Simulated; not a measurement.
**V_Al-H in Al2O3 (R-3c), charge +1**

One charge state (+1) of a complex in Al2O3 (R-3c), run in a cell of 80 host atoms with 1 Al taken out and 1 H put in.

Main program and level: unnamed code; plane-wave PAW DFT, PBEsol; relaxation and single points of a defect supercell at fixed charge in a uniform background.

## Step 1: Starting point

The cell holds 80 atoms: 31 Al, 48 O and 1 H. Its edges and angles: a = 10.280 Å, b = 10.280 Å, c = 10.280 Å, α = 55.3°, β = 55.3°, γ = 55.3°. It derives from Al2O3 (space group R-3c). Nearest the centre at fractional (0.426, 0.426, 0.426): H80 at 0.87 Å, O25 at 1.86 Å, O19 at 1.86 Å, O48 at 1.86 Å, O17 at 1.97 Å, O24 at 1.97 Å, O46 at 1.97 Å, Al1 at 2.66 Å. The cell carries charge +1.

The host's dielectric constants go in as inputs: (3.30, 3.30, 3.26) for the electrons alone, (9.72, 9.72, 11.81) with the ions, computed on the host (DFPT, PBEsol).

The cell's shortest repeat is 9.5 Å.

The total moment is held at 1 μB.

## Step 2: Geometry, PBEsol

Each atom starts 0.05 Å or so off its site in a random direction. Forces are taken at one point at (¼, ¼, ¼). The cell holds 1 electron fewer than the neutral one, with a uniform background that keeps it neutral on the whole. The electron count is odd, so at least one spin is unpaired; this run locks the moment at 1 μB.

File qp1_M1.relax/input.yaml:

```yaml
crystal:
  lattice:
    - [4.77386743, 2.75619364, 8.67653806]
    - [-4.77386743, 2.75619364, 8.67653806]
    - [0.0, -5.51238729, 8.67653806]
  atoms:
    - { symbol: Al, position: [0.32396044, 0.32396044, 0.32396044] }
    - { symbol: Al, position: [0.07396044, 0.07396044, 0.07396044] }
    - { symbol: Al, position: [0.17603956, 0.17603956, 0.17603956] }
    - { symbol: O, position: [0.22207012, 0.02792988, 0.375] }
    - { symbol: O, position: [0.47207012, 0.125, 0.27792988] }
    - { symbol: O, position: [0.02792988, 0.375, 0.22207012] }
    - { symbol: O, position: [0.375, 0.22207012, 0.02792988] }
    - { symbol: O, position: [0.125, 0.27792988, 0.47207012] }
    - { symbol: O, position: [0.27792988, 0.47207012, 0.125] }
    - { symbol: Al, position: [0.32396044, 0.32396044, 0.82396044] }
    - { symbol: Al, position: [0.42603956, 0.42603956, 0.92603956] }
    - { symbol: Al, position: [0.07396044, 0.07396044, 0.57396044] }
    - { symbol: Al, position: [0.17603956, 0.17603956, 0.67603956] }
    - { symbol: O, position: [0.22207012, 0.02792988, 0.875] }
    - { symbol: O, position: [0.47207012, 0.125, 0.77792988] }
    - { symbol: O, position: [0.02792988, 0.375, 0.72207012] }
    - { symbol: O, position: [0.375, 0.22207012, 0.52792988] }
    - { symbol: O, position: [0.125, 0.27792988, 0.97207012] }
    - { symbol: O, position: [0.27792988, 0.47207012, 0.625] }
    - { symbol: Al, position: [0.32396044, 0.82396044, 0.32396044] }
    - { symbol: Al, position: [0.42603956, 0.92603956, 0.42603956] }
    - { symbol: Al, position: [0.07396044, 0.57396044, 0.07396044] }
    - { symbol: Al, position: [0.17603956, 0.67603956, 0.17603956] }
    - { symbol: O, position: [0.22207012, 0.52792988, 0.375] }
    - { symbol: O, position: [0.47207012, 0.625, 0.27792988] }
    - { symbol: O, position: [0.02792988, 0.875, 0.22207012] }
    - { symbol: O, position: [0.375, 0.72207012, 0.02792988] }
    - { symbol: O, position: [0.125, 0.77792988, 0.47207012] }
    - { symbol: O, position: [0.27792988, 0.97207012, 0.125] }
    - { symbol: Al, position: [0.32396044, 0.82396044, 0.82396044] }
    - { symbol: Al, position: [0.42603956, 0.92603956, 0.92603956] }
    - { symbol: Al, position: [0.07396044, 0.57396044, 0.57396044] }
    - { symbol: Al, position: [0.17603956, 0.67603956, 0.67603956] }
    - { symbol: O, position: [0.22207012, 0.52792988, 0.875] }
    - { symbol: O, position: [0.47207012, 0.625, 0.77792988] }
    - { symbol: O, position: [0.02792988, 0.875, 0.72207012] }
    - { symbol: O, position: [0.375, 0.72207012, 0.52792988] }
    - { symbol: O, position: [0.125, 0.77792988, 0.97207012] }
    - { symbol: O, position: [0.27792988, 0.97207012, 0.625] }
    - { symbol: Al, position: [0.82396044, 0.32396044, 0.32396044] }
    - { symbol: Al, position: [0.92603956, 0.42603956, 0.42603956] }
    - { symbol: Al, position: [0.57396044, 0.07396044, 0.07396044] }
    - { symbol: Al, position: [0.67603956, 0.17603956, 0.17603956] }
    - { symbol: O, position: [0.72207012, 0.02792988, 0.375] }
    - { symbol: O, position: [0.97207012, 0.125, 0.27792988] }
    - { symbol: O, position: [0.52792988, 0.375, 0.22207012] }
    - { symbol: O, position: [0.875, 0.22207012, 0.02792988] }
    - { symbol: O, position: [0.625, 0.27792988, 0.47207012] }
    - { symbol: O, position: [0.77792988, 0.47207012, 0.125] }
    - { symbol: Al, position: [0.82396044, 0.32396044, 0.82396044] }
    - { symbol: Al, position: [0.92603956, 0.42603956, 0.92603956] }
    - { symbol: Al, position: [0.57396044, 0.07396044, 0.57396044] }
    - { symbol: Al, position: [0.67603956, 0.17603956, 0.67603956] }
    - { symbol: O, position: [0.72207012, 0.02792988, 0.875] }
    - { symbol: O, position: [0.97207012, 0.125, 0.77792988] }
    - { symbol: O, position: [0.52792988, 0.375, 0.72207012] }
    - { symbol: O, position: [0.875, 0.22207012, 0.52792988] }
    - { symbol: O, position: [0.625, 0.27792988, 0.97207012] }
    - { symbol: O, position: [0.77792988, 0.47207012, 0.625] }
    - { symbol: Al, position: [0.82396044, 0.82396044, 0.32396044] }
    - { symbol: Al, position: [0.92603956, 0.92603956, 0.42603956] }
    - { symbol: Al, position: [0.57396044, 0.57396044, 0.07396044] }
    - { symbol: Al, position: [0.67603956, 0.67603956, 0.17603956] }
    - { symbol: O, position: [0.72207012, 0.52792988, 0.375] }
    - { symbol: O, position: [0.97207012, 0.625, 0.27792988] }
    - { symbol: O, position: [0.52792988, 0.875, 0.22207012] }
    - { symbol: O, position: [0.875, 0.72207012, 0.02792988] }
    - { symbol: O, position: [0.625, 0.77792988, 0.47207012] }
    - { symbol: O, position: [0.77792988, 0.97207012, 0.125] }
    - { symbol: Al, position: [0.82396044, 0.82396044, 0.82396044] }
    - { symbol: Al, position: [0.92603956, 0.92603956, 0.92603956] }
    - { symbol: Al, position: [0.57396044, 0.57396044, 0.57396044] }
    - { symbol: Al, position: [0.67603956, 0.67603956, 0.67603956] }
    - { symbol: O, position: [0.72207012, 0.52792988, 0.875] }
    - { symbol: O, position: [0.97207012, 0.625, 0.77792988] }
    - { symbol: O, position: [0.52792988, 0.875, 0.72207012] }
    - { symbol: O, position: [0.875, 0.72207012, 0.52792988] }
    - { symbol: O, position: [0.625, 0.77792988, 0.97207012] }
    - { symbol: O, position: [0.77792988, 0.97207012, 0.625] }
    - { symbol: H, position: [0.518791, 0.357068, 0.447435] }
  host:
    repeats: [2, 2, 2]
    atoms:
      - { symbol: Al, position: [0.64792089, 0.64792089, 0.64792089] }
      - { symbol: Al, position: [0.85207911, 0.85207911, 0.85207911] }
      # ... 8 more atoms of the perfect host
total_charge: 1
basis:
  ecutwfc: 420
  xc_grid: 2
hamiltonian:
  xc: pbesol
kpoints:
  mp_grid: { grid: [1, 1, 1], shift: [0.25, 0.25, 0.25] }
magnetization:
  spin_polarized: true
  initial_magnetization: 1
  spin_locking: { lock_magnetization: hard }
scf:
  occupations: { method: fixed }
  max_iter: 80
output:
  forces: true
  charged_corrections:
    epsilon: [3.3, 3.3, 3.26]
    static_epsilon: [9.72, 9.72, 11.81]
    defect_position: [0.426048, 0.426048, 0.426048]
relax:
  f_tol: 0.02
  max_steps: 80
  random_displacement: { amplitude: 0.05, seed: 6045 }
checkpoint:
  write: "../qp1_M1.relax.run"
  compress: false
  write_wavefunctions: true
  write_every: 100000
```

Launch:

```
> dft run input.yaml --threads 8 --pin off --max-ram 22609MiB --backend cpu --events-out ev --progress --plain --runs-dir out
```

Numbers of over 12 decimals in the logs are rounded to 6 here.

Log:

```text
[... repeated set-up lines and file paths are left out, and long positions are rounded to six places ...]
Engine: dft, aarch64-unknown-linux-gnu
Pseudopotentials: kind: paw
Pseudopotential: Al, paw, valence charge 3, recommended cutoff 420 eV (normal), Al.paw
Pseudopotential: O, paw, valence charge 6, recommended cutoff 420 eV (normal), O.paw
Pseudopotential: H, paw, valence charge 1, recommended cutoff 420 eV (normal), H.paw
Functional definition: PBEsol
  exchange = pbesol_x
  correlation = pbesol_c
Crystal: 80 atoms, lattice volume = 684.980 Å³
Basis set: ecut = 420 eV, 13367 PW (Γ), exchange–correlation on 144×144×144 points (8 copies of the dense FFT grid, shifted against one another)
Bands: 271, of which v1, the nominal top of the filled ones, is band 191 counted from 1 (190 counted from 0)
Symmetry: 1 space group operations
k-points: 1
Non-local potential: Al, projectors of the file, l = 0: 2, l = 1: 2, l = 2: 1
Non-local potential: O, projectors of the file, l = 0: 2, l = 1: 2, l = 2: 1
Non-local potential: H, projectors of the file, l = 0: 2, l = 1: 1
PAW form: soft (Blöchl's): semilocal exchange-correlation on the pseudo side does not see the compensation charge
PAW frozen core: Al, regenerated for the run's functional, and the local potential with it (the file was generated under x = pbe(κ = 0.804, μ = 0.219515), c = pbe(β = 0.066725))
PAW frozen core: O, regenerated for the run's functional, and the local potential with it (the file was generated under x = pbe(κ = 0.804, μ = 0.219515), c = pbe(β = 0.066725))
PAW one-centre angular grid: Al, 110 points (default); XC on 64 Gauss nodes
PAW one-centre angular grid: O, 110 points (default); XC on 64 Gauss nodes
PAW one-centre angular grid: H, 110 points (default); XC on 64 Gauss nodes
Initial density: superposition of atomic densities (chi_scale 0.1, normalization cell, long waves kept (reshape's long-wave potential 0.17 eV rms))
Starting moments: Σ|m| = 1 μB on 80 of 80 sites
Initial wavefunctions: pseudopotential atomic-orbital guess
Functional: x = pbesol(κ = 0.804, μ = 0.123457), c = pbesol(β = 0.046)
SCF iter   1: F=—  HF=-43346.298251 eV  |F-HF|=—  |Δ(HF+E_count)|=         —  Δρ=6.35e-2 (↑6.15e-2 ↓6.35e-2)  dr2=1.05e2  dr2_m=4.69e-1  M=1.000 μB ∫|m|=1.019 μB  β_m=0.30  ethr=3.10e-3  ⟨swp⟩=5.0  Hψ=1642  notcnv=0  defer=154
preconditioner: auto → Resta (q_TF=auto, 2.474 Å⁻¹)  ε∞=3.3  [insulator: Δε(μ)=0.119 eV  Ē_g=18.249 eV  n_scr=174 (ndim 8)  ℏωp=27.7 eV  f_vac=0.000  ε∞_Penn≈3.3]
spin=Collinear: Resta preconditioning applied to the charge; magnetization (m = ρ↑ − ρ↓) channel mixes plain (no charge-response kernel on spin).
SCF iter   2: F=—  HF=-43325.186399 eV  |F-HF|=—  |Δ(HF+E_count)|=    2.11e1  Δρ=4.02e-2 (↑3.53e-2 ↓4.02e-2)  dr2=4.31e1  dr2_m=3.73e-1  M=1.000 μB ∫|m|=1.042 μB  β_m=0.38  ethr=3.10e-3  ⟨swp⟩=3.0  Hψ=927  notcnv=0  defer=157
SCF iter   3: F=—  HF=-43321.222595 eV  |F-HF|=—  |Δ(HF+E_count)|=    3.96e0  Δρ=3.25e-2 (↑2.59e-2 ↓3.25e-2)  dr2=2.26e1  dr2_m=2.26e-1  M=1.000 μB ∫|m|=1.059 μB  β_m=0.37  ethr=3.10e-3  ⟨swp⟩=3.0  Hψ=950  notcnv=0  defer=157
SCF iter   4: F=—  HF=-43318.441148 eV  |F-HF|=—  |Δ(HF+E_count)|=    2.78e0  Δρ=2.15e-2 (↑1.88e-2 ↓2.15e-2)  dr2=1.07e1  dr2_m=1.22e-1  M=1.000 μB ∫|m|=1.125 μB  β_m=0.66  ethr=3.10e-3  ⟨swp⟩=2.0  Hψ=566  notcnv=0  defer=157
SCF iter   5: F=—  HF=-43320.173194 eV  |F-HF|=—  |Δ(HF+E_count)|=    1.73e0  Δρ=3.22e-2 (↑2.51e-2 ↓3.22e-2)  dr2=3.02e1  dr2_m=2.81e-1  M=1.000 μB ∫|m|=1.135 μB  β_m=0.51  ethr=2.81e-3  ⟨swp⟩=3.0  Hψ=778  notcnv=0  defer=157  recentre
SCF iter   6: F=—  HF=-43319.259820 eV  |F-HF|=—  |Δ(HF+E_count)|=   9.13e-1  Δρ=2.84e-2 (↑2.44e-2 ↓2.84e-2)  dr2=2.58e1  dr2_m=2.87e-1  M=1.000 μB ∫|m|=1.125 μB  β_m=0.35  ethr=2.81e-3  ⟨swp⟩=3.0  Hψ=660  notcnv=0  defer=157
SCF iter   7: F=—  HF=-43318.089138 eV  |F-HF|=—  |Δ(HF+E_count)|=    1.17e0  Δρ=2.07e-2 (↑1.83e-2 ↓2.07e-2)  dr2=1.45e1  dr2_m=7.59e-2  M=1.000 μB ∫|m|=1.131 μB  β_m=0.67  ethr=2.81e-3  ⟨swp⟩=2.5  Hψ=544  notcnv=0  defer=157
SCF iter   8: F=—  HF=-43318.048829 eV  |F-HF|=—  |Δ(HF+E_count)|=   4.03e-2  Δρ=2.40e-2 (↑2.08e-2 ↓2.40e-2)  dr2=1.43e1  dr2_m=3.18e-1  M=1.000 μB ∫|m|=1.132 μB  β_m=0.46  ethr=2.81e-3  ⟨swp⟩=2.0  Hψ=561  notcnv=0  defer=156
SCF iter   9: F=—  HF=-43317.420550 eV  |F-HF|=—  |Δ(HF+E_count)|=   6.28e-1  Δρ=1.85e-2 (↑1.24e-2 ↓1.85e-2)  dr2=1.01e1  dr2_m=1.13e-1  M=1.000 μB ∫|m|=1.254 μB  β_m=0.56  ethr=2.81e-3  ⟨swp⟩=2.0  Hψ=400  notcnv=0  defer=156
SCF iter  10: F=—  HF=-43317.244962 eV  |F-HF|=—  |Δ(HF+E_count)|=   1.76e-1  Δρ=1.36e-2 (↑1.18e-2 ↓1.36e-2)  dr2=5.65e0  dr2_m=6.31e-2  M=1.000 μB ∫|m|=1.149 μB  β_m=0.41  ethr=2.65e-3  ⟨swp⟩=2.0  Hψ=476  notcnv=0  defer=154
SCF iter  11: F=—  HF=-43317.066326 eV  |F-HF|=—  |Δ(HF+E_count)|=   1.79e-1  Δρ=9.00e-3 (↑6.08e-3 ↓9.00e-3)  dr2=1.82e0  dr2_m=1.06e-1  M=1.000 μB ∫|m|=1.647 μB  β_m=0.32  ethr=1.48e-3  ⟨swp⟩=2.0  Hψ=478  notcnv=0  defer=151
SCF iter  12: F=—  HF=-43317.043416 eV  |F-HF|=—  |Δ(HF+E_count)|=   2.29e-2  Δρ=1.17e-2 (↑9.21e-3 ↓1.17e-2)  dr2=3.96e0  dr2_m=4.10e-2  M=1.000 μB ∫|m|=1.223 μB  β_m=0.21  ethr=4.76e-4  ⟨swp⟩=1.5  Hψ=393  notcnv=0  defer=153
[...]
relax step   5: F+E_penalty+E_count = -43319.66703463 eV  Δ(F+E_penalty+E_count) = +5.756e-3 eV  max|allowed force component| = 3.152e-1 eV/Å  Δτ_max = 0.1041 Å  (12 SCF iters, dr2 threshold 2.33e-5 eV, rejected (line search))
relax step   6: F+E_penalty+E_count = -43319.70019158 eV  Δ(F+E_penalty+E_count) = -2.740e-2 eV  max|allowed force component| = 6.569e-2 eV/Å  Δτ_max = 0.0506 Å  (17 SCF iters, accepted)
relax step   7: F+E_penalty+E_count = -43319.70220022 eV  Δ(F+E_penalty+E_count) = -2.009e-3 eV  max|allowed force component| = 4.855e-2 eV/Å  Δτ_max = 0.0387 Å  (14 SCF iters, accepted)
relax step   8: F+E_penalty+E_count = -43319.70265113 eV  Δ(F+E_penalty+E_count) = -4.509e-4 eV  max|allowed force component| = 3.803e-2 eV/Å  Δτ_max = 0.0127 Å  (13 SCF iters, accepted)
relax step   9: F+E_penalty+E_count = -43319.70330726 eV  Δ(F+E_penalty+E_count) = -6.561e-4 eV  max|allowed force component| = 2.099e-2 eV/Å  Δτ_max = 0.0084 Å  (13 SCF iters, dr2 threshold 7.90e-7 eV, accepted)
relax step  10: F+E_penalty+E_count = -43319.70305239 eV  Δ(F+E_penalty+E_count) = +2.549e-4 eV  max|allowed force component| = 3.954e-2 eV/Å  Δτ_max = 0.0164 Å  (14 SCF iters, rejected (line search))
[...]
relax step  11: F+E_penalty+E_count = -43319.70381583 eV  Δ(F+E_penalty+E_count) = -5.086e-4 eV  max|allowed force component| = 1.066e-2 eV/Å  Δτ_max = 0.0075 Å  (14 SCF iters, accepted)
NSCF: frozen V_eff on 1 k-points
the band table was solved once a step of the walk had ended and its energy, with any forces and stress, was formed, with the checks that follow a solve (2836 applications of the Hamiltonian). They found nothing against the state; [...]
SCF converged after 14 iterations
Stability checked in part: among states of this total moment the steps that led to this state did not find it unstable. No probe was made; neither looks for a lower state of another moment (fixed_total_moment; see scf.lower_state_search)
Magnetization: 1.0000 μB (191.0000 up, 190.0000 down)
Absolute magnetization: 2.7127 μB (∫|ρ↑−ρ↓|, with the PAW one-centre terms)
Spin contamination: 0.9328 ħ² per cell (⟨S²⟩ above its minimum at these occupations)
Per-site moments (μB) at R_I (Å): [(-0.00116887, 0.783183), (-8.251210170316909e-5, 0.765961), (-2.9901644856869906e-5, 0.765522), [... 77 left out ...]
Free energy (F): -43319.703816 eV
Harris-Foulkes:  -43319.703816 eV  (|F-HF|=1.51e-9)
Internal energy: -43319.703816 eV  (E = F + TS)
E sigma→0 (E₀):  -43319.703816 eV
Fermi energy:    7.347220 (↑ 7.328695, ↓ 7.347220) eV
--- Per-component energies (eV) ---
  E_band       = 346.632230
  E_kinetic    = 9381.927353
  E_local      = -15993.135432  (includes V_loc(G=0)·N_el)
  E_nonlocal   = 2605.548972
  E_hartree    = 5854.167842
  E_xc         = -4797.633322
  E_vxc        = -5498.659266  (∫ρ·V_xc dr)
  E_paw        = -21436.732309  (= ΣΔE_a)
  E_vpaw       = -1857.504655  (= ΣTr[D̂ρ^β])
  E_aug_tail   = 0.119569  (compensation charges beyond the density's cutoff)
  E_ewald      = -18936.253619
  E_core_change = 2.287129  (= ΣΔE_core)
  E_smearing   = -0.000000  (= −TS)
  E_closure    = 0.000000  (closes the sum)
  E_deformation_potential = 18.262231  (in the stress; not in F)
  Σ components = -43319.703816   (vs F -43319.703816, Δ=0.00e0)
--- Forces (eV/Å), atoms counted from 1 ---
  atom   1  Al     0.00244076     0.01027659     0.00043522
  atom   2  Al    -0.00340096     0.00061159    -0.00254098
  [... 14 atoms left out ...]
  atom  17  O      0.00455252    -0.00104034     0.00119489
  [... 1 atom left out ...]
  atom  19  O      0.00332090    -0.00209605     0.00127333
  [... 4 atoms left out ...]
  atom  24  O      0.00093971     0.00112500    -0.00257617
  atom  25  O     -0.00460528    -0.00307279     0.00233694
  [... 6 atoms left out ...]
  atom  32  Al    -0.00068580    -0.00458463     0.00319374
  [... 13 atoms left out ...]
  atom  46  O     -0.00074483    -0.00455050     0.00258800
  [... 1 atom left out ...]
  atom  48  O      0.00447473     0.01024655     0.00625129
  [... 13 atoms left out ...]
  atom  62  Al     0.00587047    -0.00232393    -0.01066074
  [... 17 atoms left out ...]
  atom  80  H     -0.01040146    -0.00596324    -0.00168258
  max |Σ_I F_I| component: 1.02e-5 eV/Å
--- Charged-cell corrections in eV (Makov–Payne, q = +1.000 e, ε = [9.720, 9.720, 11.810]) ---
  F (periodic)     = -43319.703816  (uncorrected; the corrections below are reported, never added to it)
  E_corr1          = +0.227441  (monopole, q²α_M/2ε̄L, of the cell on which ε is isotropic)
  F Makov-Payne    = -43319.476375  (F + E_corr1; no measured alignment; for a localised charge, not one spread in a band: unchecked)
  no potential alignment in this run, which stands beside a crystal: run the host's input off dft write-host-input, and read the two finished runs by dft place-levels (neither reads a slab, a wire or a sheet, whose cell leaves a vacuum)
--- Band table (eV) ---
  k-point 0 ↑: bands = ["-11.9029", "-11.5326", "-11.1907", "-10.8554", [... 263 left out ...] "20.2841", "20.4382", "20.4532", "20.4880"]
  k-point 0 ↓: bands = ["-11.8879", "-11.5184", "-11.1600", "-10.8088", [... 263 left out ...] "20.2929", "20.4468", "20.4629", "20.4963"]
--- Relaxed structure (11 steps of the walk, 9 accepted, 0 SCFs on fresh bases) ---
  F+E_penalty+E_count = -43319.70381583 eV   max|allowed force component| = 1.066e-2 eV/Å
  atoms:
    - { symbol: Al, position: [0.326328, 0.326407, 0.325710] }
    - { symbol: Al, position: [0.073407, 0.073353, 0.074231] }
    [... 14 atoms left out ...]
    - { symbol: O, position: [0.372644, 0.208064, 0.529620] }
    [... 1 atom left out ...]
    - { symbol: O, position: [0.265422, 0.472052, 0.637855] }
    [... 4 atoms left out ...]
    - { symbol: O, position: [0.208945, 0.529976, 0.369453] }
    - { symbol: O, position: [0.475125, 0.640564, 0.259440] }
    [... 6 atoms left out ...]
    - { symbol: Al, position: [0.084279, 0.569327, 0.568671] }
    [... 13 atoms left out ...]
    - { symbol: O, position: [0.529661, 0.373234, 0.203869] }
    [... 1 atom left out ...]
    - { symbol: O, position: [0.628001, 0.276649, 0.469989] }
    [... 13 atoms left out ...]
    - { symbol: Al, position: [0.571675, 0.569887, 0.079005] }
    [... 17 atoms left out ...]
    - { symbol: H, position: [0.524164, 0.379234, 0.463168] }
```

Run time: 2.7 min. Hardware: 8 threads of Arm Neoverse V2, shared host; peak memory 2.3 GiB.

The steps of the relaxation:

| step | energy less that of the first step (eV) | largest force component (eV/Å) |
| --- | --- | --- |
| 1 | 0.0000 | 1.6742 |
| 2 | -1.5813 | 1.0221 |
| 3 | -2.1129 | 6.9702 |
| 4 | -2.5289 | 0.6103 |
| 5 | -2.5232 | 0.3152 |
| 6 | -2.5563 | 0.0657 |
| 7 | -2.5583 | 0.0485 |
| 8 | -2.5588 | 0.0380 |
| 9 | -2.5594 | 0.0210 |
| 10 | -2.5592 | 0.0395 |
| 11 | -2.5599 | 0.0107 |

Relaxation steps 5, 10 were tried and not accepted.

The atoms that moved most (Å, from the sites as typed, ahead of the random displacement, the mean shift of all atoms taken out):

| atom | dx | dy | dz | length |
| --- | --- | --- | --- | --- |
| H80 | -0.083 | -0.011 | 0.384 | 0.393 |
| O46 | 0.014 | 0.100 | -0.150 | 0.180 |
| O25 | -0.062 | 0.153 | 0.010 | 0.165 |
| O24 | -0.075 | 0.000 | -0.136 | 0.155 |
| O17 | 0.053 | -0.055 | -0.119 | 0.141 |
| O19 | -0.062 | -0.106 | 0.012 | 0.123 |
| Al32 | 0.069 | 0.044 | 0.012 | 0.083 |
| Al1 | -0.003 | 0.003 | 0.066 | 0.066 |

The largest force component ends at 0.0107 eV/Å, within the tolerance of 0.02 eV/Å. The energy fell by 2.56 eV, counted from the randomly displaced start.

Neighbours of the ideal centre at the end:

| atom | distance (Å) |
| --- | --- |
| H80 | 1.035 |
| O48 | 1.877 |
| O19 | 1.971 |
| O25 | 2.009 |
| O17 | 2.116 |
| O24 | 2.126 |
| O46 | 2.152 |
| Al1 | 2.600 |

Neighbours of the added atoms: H80: O48 0.99, O19 2.20, O25 2.26 Å.

[end of part 1 of 2]

[Logs are printed without paths, hosts, clocks, repeated set-up lines and the standing remarks that a program may print on its own settings, such as how far it seeks lower states.]

[Hosts, paths, dates, database ids (printed as entryN), source tags and the programs' standing remarks are cut or masked in the printed files.]

[A defect's name tells the site on which it was built; relaxed atoms can leave that site.]

[For some hosts the program warned that the k-mesh of the response run may be too coarse for force constants and the static dielectric constant; such warnings are not shown here.]
